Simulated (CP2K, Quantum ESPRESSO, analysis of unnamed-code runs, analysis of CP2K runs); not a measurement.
# O_Si (site 2) in SiO2 (P3_121): how far do the levels depend on the basis and the functional? (CP2K), part 2 of 2

We place the charge-transition levels of O_Si (site 2) in SiO2 (P3_121) with atom-centred orbitals, then repeat the energies at other levels of method to see what holds. Model: a cell of 72 host atoms with 1 Si taken out and 1 O put in.

CP2K 2026.2; CP2K Gaussian and plane waves DFT, PBEsol, SR-DZVP basis, GTH potentials; charged supercells in a uniform background, point-charge correction with alignment at far sites; the defect is named by its starting site, which the atom put in leaves on relaxing, at some charges or all; energies and band edges count from a defect-free reference that was run again at each level.

So far. Step 2 (Band edges): The gap at this level is 6.62 eV. The plane-wave run of the sampling test gives 5.89 eV with the same functional, on its own k-points and positions; whether basis, potentials, k-points or positions make the difference was not traced.

### Step 3. Relaxing each charge state (continued)

Level of this step: CP2K Gaussian and plane waves DFT, PBEsol, SR-DZVP basis, GTH potentials; relaxation of all atoms of a defect supercell at fixed charge in a uniform background (CP2K).

Step by step (22 of 33):

```csv
step,energy less that of the first step (eV)
0,0.0000
2,-2.3976
3,-2.7787
5,-3.4082
6,-3.5352
8,-3.6208
9,-3.6411
11,-3.6590
12,-3.6642
14,-3.6783
15,-3.6813
17,-3.6858
18,-3.6875
20,-3.6898
21,-3.6908
23,-3.6928
24,-3.6939
26,-3.6959
27,-3.6972
29,-3.6989
30,-3.6984
32,-3.7002
```

The atoms that moved most (Å, the mean shift of all atoms taken out):

```csv
atom,dx,dy,dz,length
O54,0.558,0.082,0.327,0.652
O55,-0.551,-0.108,0.307,0.640
O67,-0.306,-0.147,0.460,0.571
O43,0.133,0.140,-0.326,0.379
O7,0.248,-0.089,-0.229,0.349
Si40,0.191,0.041,0.193,0.275
O12,-0.185,0.031,-0.086,0.206
O62,-0.093,-0.016,0.174,0.198
```

Neighbours of O55 at the end:

```csv
atom,distance (Å)
O63,1.449
O67,1.803
O43,1.908
Si24,2.645
O54,2.723
Si4,2.809
O18,2.847
O30,2.966
Si59,3.015
```

Among the atoms that came to bonding distance: O63–O55 1.45 Å (from 1.60).

Energies on the run's own zero. States near gap, by row:

```csv
spin,k,band,energy (eV),filled by count
both,0,190,2.485,1
both,0,191,2.893,1
both,0,192,3.164,1
both,0,193,3.562,1
both,0,194,3.815,1
both,0,195,5.374,0
both,0,196,7.569,0
both,0,197,7.946,0
both,0,198,9.1,0
```

The states that were run, at the zone centre alone, on 1 thread of Arm Neoverse V1, shared host:

```csv
charge,moment (μB),outcome,structures computed,largest displacement of a host atom from its site (Å),lowest empty less highest filled level (eV)
+1,1,not converged,-,-,-
−1,1,not converged,-,-,-
−2,0,converged,33,0.67,1.56
0,0,converged,34,0.49,0.93
+2,0,converged,32,0.62,0.04
```

Against the host's sites the lattice moves most at charge −2 (0.67 Å); the smallest move among the states is 0.49 Å.

At charge −2 the atom put in ends 0.63 Å from where it was put, so the defect's name tells the start alone.

### Step 4. Corrections and levels

A charged cell interacts with its images and the background. The point-charge term, screened by the static dielectric constant, takes that out, and the potential far from the defect is aligned with the host's. Chemical potentials: O (O2 molecule) and Si (diamond), run alike.

By state, in eV; the first energy still holds the atoms taken out or put in:

```csv
charge,moment (μB),"energy over the host, electrons at the valence top",point-charge term,potential shift at far sites,its spread,correction
−2,0,-308.004,1.794,-0.028,0.219,1.850
0,0,-311.512,0.000,-,-,0.000
+2,0,-311.969,1.794,-0.327,0.142,1.140
```

Potentials at atomic sites for charge −2, some of the atoms; distances and the model charge refer to the site on which the defect was built:

```csv
atom,distance from that site (Å),potential less the host's (eV),point-charge model (eV)
O63,1.534,1.538,2.282
Si40,3.071,1.492,0.332
O70,3.980,0.111,-0.064
O53,4.232,-0.473,0.135
O49,4.347,-0.285,-0.138
O34,4.644,-0.449,-0.241
O45,5.058,-0.370,-0.254
O17,5.617,-0.477,-0.251
O46,5.871,-0.230,-0.390
O13,6.611,-0.384,-0.451
O35,7.394,-0.554,-0.509
```

Over the charge states the far sites scatter by a standard deviation of up to 0.22 eV about the model, a measure of how poorly the alignment is known.

Limit set by the element alone; other compounds of these elements are not counted. Chemical potentials from the elements' reference states: O 0.00 eV, Si -8.13 eV. Formation energies (O-rich), with the Fermi level at the valence top and at the conduction bottom (gap 6.62 eV):

```csv
charge,at valence top (eV),at conduction bottom (eV),correction included (eV)
+2,7.10,20.35,1.14
0,6.42,6.42,0.00
−2,11.78,-1.47,1.85
```

```json
{"Fermi level (eV)": "0.00", "lowest formation energy (eV)": "6.42"}
{"Fermi level (eV)": "0.60", "lowest formation energy (eV)": "6.42"}
{"Fermi level (eV)": "1.20", "lowest formation energy (eV)": "6.42"}
{"Fermi level (eV)": "1.80", "lowest formation energy (eV)": "6.42"}
{"Fermi level (eV)": "2.41", "lowest formation energy (eV)": "6.42"}
{"Fermi level (eV)": "3.01", "lowest formation energy (eV)": "5.76"}
{"Fermi level (eV)": "3.62", "lowest formation energy (eV)": "4.55"}
{"Fermi level (eV)": "4.22", "lowest formation energy (eV)": "3.34"}
{"Fermi level (eV)": "4.82", "lowest formation energy (eV)": "2.14"}
{"Fermi level (eV)": "5.42", "lowest formation energy (eV)": "0.94"}
{"Fermi level (eV)": "6.02", "lowest formation energy (eV)": "-0.27"}
{"Fermi level (eV)": "6.62", "lowest formation energy (eV)": "-1.47"}
```

Limit set by the element alone; other compounds of these elements are not counted. Chemical potentials from the elements' reference states: Si 0.00 eV, O -4.07 eV. Formation energies (Si-rich), with the Fermi level at the valence top and at the conduction bottom (gap 6.62 eV):

```csv
charge,at valence top (eV),at conduction bottom (eV),correction included (eV)
+2,19.30,32.55,1.14
0,18.62,18.62,0.00
−2,23.97,10.73,1.85
```

```tsv
Fermi level (eV)	lowest formation energy (eV)
0.00	18.62
0.60	18.62
1.20	18.62
1.80	18.62
2.41	18.62
3.01	17.96
3.62	16.74
4.22	15.54
4.82	14.34
5.42	13.13
6.02	11.93
6.62	10.73
```

So at this level: (+2/0) at -0.34 eV (0.23 without the correction) and (0/−2) at 2.68 eV (1.75 without the correction), in a gap of 6.62 eV. (+2/0) lies outside the gap, so the charge beyond is not the lowest at any Fermi level in the gap, within the error of the correction. Charge −1 and +1 was not obtained, so a level that spans it is only the mean of those that it hides. At the zone centre alone a defect band is sampled at one point, which in cells of this size can move these levels by tenths of an eV or more.

### Step 5. CP2K, HSE06, UZH-DZVP, ADMM, Γ

PBEsol makes the gap too small and spreads bound carriers. HSE06 mixes in exact exchange, which the auxiliary density matrix method (ADMM) makes affordable here, with the basis and potentials made for hybrids (UZH-DZVP); a short PBE run supplies the starting orbitals and screens the integrals. The structures are kept, so only the electrons respond.

defect.inp

```
&GLOBAL
  PROJECT defect
  RUN_TYPE ENERGY
  PRINT_LEVEL LOW
&END GLOBAL
&FORCE_EVAL
  METHOD QS
  &DFT
    BASIS_SET_FILE_NAME BASIS_MOLOPT_UZH
    BASIS_SET_FILE_NAME BASIS_ADMM_UZH
    POTENTIAL_FILE_NAME POTENTIAL_UZH
    CHARGE -2
    &AUXILIARY_DENSITY_MATRIX_METHOD
      ADMM_TYPE ADMM2
      EXCH_CORRECTION_FUNC PBEX
    &END AUXILIARY_DENSITY_MATRIX_METHOD
    WFN_RESTART_FILE_NAME start-RESTART.wfn
    &MGRID
      CUTOFF 500
      REL_CUTOFF 45
      NGRIDS 5
    &END MGRID
    &QS
      METHOD GPW
      MIN_PAIR_LIST_RADIUS -1
      EPS_DEFAULT 1.0E-10
    &END QS
    &SCF
      SCF_GUESS RESTART
      EPS_SCF 1.0E-6
      MAX_SCF 16
      &OT ON
        MINIMIZER DIIS
        PRECONDITIONER FULL_SINGLE_INVERSE
        ENERGY_GAP 0.001
      &END OT
      &OUTER_SCF ON
        EPS_SCF 1.0E-6
        MAX_SCF 12
      &END OUTER_SCF
    &END SCF
    &XC
      &XC_FUNCTIONAL
        &HYB_GGA_XC_HSE06
        &END HYB_GGA_XC_HSE06
      &END XC_FUNCTIONAL
      &HF
        FRACTION 0.25
        &SCREENING
          EPS_SCHWARZ 1.0E-6
          SCREEN_ON_INITIAL_P T
        &END SCREENING
        &MEMORY
          MAX_MEMORY 1265
        &END MEMORY
        &INTERACTION_POTENTIAL
          POTENTIAL_TYPE SHORTRANGE
          OMEGA 0.11
        &END INTERACTION_POTENTIAL
      &END HF
    &END XC
    &PRINT
      &MULLIKEN ON
        &EACH
          QS_SCF 0
          GEO_OPT 0
          CELL_OPT 0
          MD 0
        &END EACH
        ADD_LAST NUMERIC
      &END MULLIKEN
      &MO_CUBES ON
        NHOMO 8
        NLUMO 5
        WRITE_CUBE F
        &EACH
          QS_SCF 0
          GEO_OPT 0
          CELL_OPT 0
          MD 0
        &END EACH
        ADD_LAST NUMERIC
      &END MO_CUBES
      &E_DENSITY_CUBE ON
        STRIDE 2 2 2
        &EACH
          QS_SCF 0
          GEO_OPT 0
          CELL_OPT 0
          MD 0
        &END EACH
        ADD_LAST NUMERIC
      &END E_DENSITY_CUBE
      &V_HARTREE_CUBE ON
        STRIDE 2 2 2
        &EACH
          QS_SCF 0
          GEO_OPT 0
          CELL_OPT 0
          MD 0
        &END EACH
        ADD_LAST NUMERIC
      &END V_HARTREE_CUBE
    &END PRINT
  &END DFT
  &SUBSYS
    &CELL
      A 9.8299324000 0.0000000000 0.0000000000
      B 0.0000000000 8.5129712000 0.0000000000
      C 0.0000000000 0.0000000000 10.8626022000
      PERIODIC XYZ
    &END CELL
    &COORD
      Si  1.3213730000 2.2805820000 -0.0246750000
      Si  3.7346990000 6.5553690000 -0.0412230000
[... 21 atom lines left out ...]
      Si  4.7423870000 4.1954060000 7.2206010000
[... 18 atom lines left out ...]
      O   5.4509740000 1.9167600000 3.8380450000
[... 10 atom lines left out ...]
      O   8.3166350000 2.6239180000 5.1322990000
      O   5.6813150000 2.2431100000 5.7038500000
[... 7 atom lines left out ...]
      O   5.8329600000 3.6312830000 6.0893500000
[... 3 atom lines left out ...]
      O   5.9095650000 1.1335370000 7.1066700000
[... 4 atom lines left out ...]
      O   7.7159030000 2.5461310000 10.2017480000
    &END COORD
    &KIND Si
      BASIS_SET DZVP-MOLOPT-PBE0-GTH-q4
      POTENTIAL GTH-PBE0-q4
      BASIS_SET AUX_FIT admm-dz-q4
    &END KIND
    &KIND O
      BASIS_SET DZVP-MOLOPT-PBE0-GTH-q6
      POTENTIAL GTH-PBE0-q6
      BASIS_SET AUX_FIT admm-dz-q6
    &END KIND
    &PRINT
      &ATOMIC_COORDINATES ON
      &END ATOMIC_COORDINATES
      &CELL ON
      &END CELL
    &END PRINT
  &END SUBSYS
  &PRINT
    &FORCES ON
    &END FORCES
  &END PRINT
&END FORCE_EVAL
```

start.inp

```
&GLOBAL
  PROJECT start
  RUN_TYPE ENERGY
  PRINT_LEVEL LOW
&END GLOBAL
&FORCE_EVAL
  METHOD QS
  &DFT
    BASIS_SET_FILE_NAME BASIS_MOLOPT_UZH
    BASIS_SET_FILE_NAME BASIS_ADMM_UZH
    POTENTIAL_FILE_NAME POTENTIAL_UZH
    CHARGE -2
    &MGRID
      CUTOFF 500
      REL_CUTOFF 45
      NGRIDS 5
    &END MGRID
    &QS
      METHOD GPW
      EPS_DEFAULT 1.0E-10
    &END QS
    &SCF
      SCF_GUESS ATOMIC
      EPS_SCF 1.0E-4
      MAX_SCF 16
      &OT ON
        MINIMIZER DIIS
        PRECONDITIONER FULL_ALL
        ENERGY_GAP 0.001
      &END OT
      &OUTER_SCF ON
        EPS_SCF 1.0E-4
        MAX_SCF 12
      &END OUTER_SCF
    &END SCF
    &XC
      &XC_FUNCTIONAL PBE
      &END XC_FUNCTIONAL
    &END XC
    &PRINT
      &MULLIKEN ON
        &EACH
          QS_SCF 0
          GEO_OPT 0
          CELL_OPT 0
          MD 0
        &END EACH
        ADD_LAST NUMERIC
      &END MULLIKEN
      &MO_CUBES ON
        NHOMO 8
        NLUMO 5
        WRITE_CUBE F
        &EACH
          QS_SCF 0
          GEO_OPT 0
          CELL_OPT 0
          MD 0
        &END EACH
        ADD_LAST NUMERIC
      &END MO_CUBES
    &END PRINT
  &END DFT
  &SUBSYS
    &CELL
      A 9.8299324000 0.0000000000 0.0000000000
      B 0.0000000000 8.5129712000 0.0000000000
      C 0.0000000000 0.0000000000 10.8626022000
      PERIODIC XYZ
    &END CELL
    &COORD
      Si  1.3213730000 2.2805820000 -0.0246750000
      Si  3.7346990000 6.5553690000 -0.0412230000
[... 21 atom lines left out ...]
      Si  4.7423870000 4.1954060000 7.2206010000
[... 18 atom lines left out ...]
      O   5.4509740000 1.9167600000 3.8380450000
[... 10 atom lines left out ...]
      O   8.3166350000 2.6239180000 5.1322990000
      O   5.6813150000 2.2431100000 5.7038500000
[... 7 atom lines left out ...]
      O   5.8329600000 3.6312830000 6.0893500000
[... 3 atom lines left out ...]
      O   5.9095650000 1.1335370000 7.1066700000
[... 4 atom lines left out ...]
      O   7.7159030000 2.5461310000 10.2017480000
    &END COORD
    &KIND Si
      BASIS_SET DZVP-MOLOPT-PBE0-GTH-q4
      POTENTIAL GTH-PBE0-q4
    &END KIND
    &KIND O
      BASIS_SET DZVP-MOLOPT-PBE0-GTH-q6
      POTENTIAL GTH-PBE0-q6
    &END KIND
    &PRINT
      &ATOMIC_COORDINATES ON
      &END ATOMIC_COORDINATES
      &CELL ON
      &END CELL
    &END PRINT
  &END SUBSYS
  &PRINT
    &FORCES ON
    &END FORCES
  &END PRINT
&END FORCE_EVAL
```

Started as:

```
$ OMP_NUM_THREADS=1 cp2k.psmp -i start.inp -o start.out
$ OMP_NUM_THREADS=1 cp2k.psmp -i defect.inp -o defect.out
```

Numbers of over 12 decimals in the logs are rounded to 6 here.

The log of the run:

```text
CP2K| version string:                                       CP2K version 2026.2
 CP2K| Input file name                                                defect.inp

[...]
GLOBAL| Basis set file name                                    BASIS_MOLOPT_UZH
 GLOBAL| Potential file name                                       POTENTIAL_UZH
[...]
GLOBAL| Project name                                                     defect
 GLOBAL| Run type                                                         ENERGY
[...]
GLOBAL| Total number of message passing processes                             1
 GLOBAL| Number of threads for this process                                    1
[...]
CELL| Volume [angstrom^3]:                                           909.003532
 CELL| Vector a [angstrom]:       9.830     0.000     0.000   |a| =     9.829932
 CELL| Vector b [angstrom]:       0.000     8.513     0.000   |b| =     8.512971
 CELL| Vector c [angstrom]:       0.000     0.000    10.863   |c| =    10.862602
 CELL| Angle (b,c), alpha [degree]:                                    90.000000
 CELL| Angle (a,c), beta  [degree]:                                    90.000000
 CELL| Angle (a,b), gamma [degree]:                                    90.000000
 CELL| Numerically orthorhombic:                                             YES
 CELL| Periodicity                                                           XYZ

[...]
TOTAL NUMBERS AND MAXIMUM NUMBERS

  Total number of            - Atomic kinds:                                   2
                             - Atoms:                                         72
                             - Shell sets:                                    72
[...]
Total energy:                                              -878.664131

  outer SCF iter =    1 RMS gradient =   0.73E-06 energy =       -878.6641309378
  outer SCF loop converged in   1 iterations or   12 steps

 The electron density is written in Cube    file format to the file:

 defect-ELECTRON_DENSITY-1_0.cube

 !-----------------------------------------------------------------------------!
                     Mulliken Population Analysis

 #  Atom  Element  Kind  Atomic population                           Net charge
       1     Si       1          2.703740                              1.296260
       2     Si       1          2.711879                              1.288121
       3     Si       1          2.704902                              1.295098
[...]
71     O        2          6.663639                             -0.663639
      72     O        2          6.682816                             -0.682816
 # Total charge                            388.000000                 -2.000000

 !-----------------------------------------------------------------------------!

  Eigenvalues of the occupied subspace spin            1
 ---------------------------------------------
      -0.80438635     -0.77640227     -0.76303408     -0.76051786
      -0.75931145     -0.75791271     -0.75568120     -0.75246120
      -0.74932344     -0.74281155     -0.74189858     -0.73767218
[...]
0.03860133      0.05296405      0.06297129      0.08227991
       0.09474970      0.10298736
 Fermi Energy [eV] :    2.802429

  Using OT eigensolver for additional unoccupied orbitals spin            1
  Lowest Eigenvalues of the unoccupied subspace spin            1
 -----------------------------------------------------
 OT| Eigensolver reached convergence in 115 iterations
       0.20843522      0.29786242      0.30383980      0.36015850
       0.36249039

 HOMO - LUMO gap [eV] :    2.869382

 ENERGY| Total FORCE_EVAL ( QS ) energy [hartree]           -878.664131
```

By state, in eV; the first energy still holds the atoms taken out or put in:

```csv
charge,moment (μB),"energy over the host, electrons at the valence top",point-charge term,potential shift at far sites,its spread,correction
−2,0,-305.111,1.794,-0.037,0.218,1.867
0,0,-309.863,0.000,-,-,0.000
+2,0,-311.544,1.794,-0.244,0.137,1.306
```

Against the first level the gap goes from 6.62 to 7.93 eV, and the level that moves most, (0/−2), from 2.68 to 3.31 eV; counted from the conduction bottom it moves by 0.68 eV, so it follows the valence band more closely, by this count alone (no common zero is set between the two levels of method).

### Step 6. Side by side

Gap and levels in eV, each above its own valence top:

```csv
level of method,gap,(+2/0),(0/−2),runs
"CP2K, PBEsol, SR-DZVP, Γ",6.62,-0.34,2.68,relaxations
"CP2K, HSE06, UZH-DZVP, ADMM, Γ",7.93,0.19,3.31,single points
```

Values below zero or above the gap of their row lie outside the gap.

### Step 7. Results

```
gap of the host (CP2K, PBEsol)                    : 6.62 eV
gap with HSE06                                    : 7.93 eV
level (0/minus 2), CP2K, PBEsol, SR-DZVP, Γ       : 2.68 eV above the valence top
level (plus 2/0), CP2K, HSE06, UZH-DZVP, ADMM, Γ  : 0.19 eV above the valence top
level (0/minus 2), CP2K, HSE06, UZH-DZVP, ADMM, Γ : 3.31 eV above the valence top
```

**Reading.** At the level trusted most (CP2K, HSE06, UZH-DZVP, ADMM, Γ) the charge changes at 0.19 eV (+2/0) and 3.31 eV (0/−2) above the valence top, in a gap of 7.93 eV. Charge −1 and +1 was not obtained at that level, so a level that spans it is only the mean of the two that it hides, and no sign that this charge is unstable. HSE06, with its own basis and potentials, opens the gap by 1.31 eV, and the levels move by 0.53 to 0.63 eV against the valence top; a relaxation under the hybrid, not done here, would move them further. CP2K warns that the screened exchange reaches further than half the cell and that total energies may suffer; neither this nor the small auxiliary basis was tested against a larger cell or plane waves, so the hybrid's gap and levels are rough. Not obtained: charge +1 with moment 1 μB (not converged) and charge −1 with moment 1 μB (not converged). The formation energy turns negative for some Fermi levels (O-rich), which would push the Fermi level away from there. Only the charges −2, 0 and +2 were placed; others may be stable too. With its standard share of exact exchange, a screened hybrid still makes the gap of so wide-gap an insulator too small, which bears on the distance of the levels from both edges. What this leaves open: sampling at the zone centre alone can move energies of charged and open-shell states by tenths of an eV or more in cells of this size; the images are only 8.5 Å apart; where a gas molecule sets a chemical potential or the host's formation energy, its binding is uncorrected.

[Logs are printed without paths, hosts, clocks, repeated set-up lines and the standing remarks that a program may print on its own settings, such as how far it seeks lower states.]

[Hosts, paths, dates, database ids (printed as entryN), source tags and the programs' standing remarks are cut or masked in the printed files.]

[For some hosts the program warned that the k-mesh of the response run may be too coarse for force constants and the static dielectric constant; such warnings are not shown here.]

[Charge tables in the logs are Mulliken or Hirshfeld populations, whose sizes and signs can differ; where basis functions stand at a vacancy, SIESTA counts their charge against the missing atom's valence.]

[In relaxation paths of CP2K, step 0 can be the structure after the first move, since the trajectory file begins there, and the last row can be the final structure solved once more.]

[This study's Quantum ESPRESSO runs used version 7.5.]
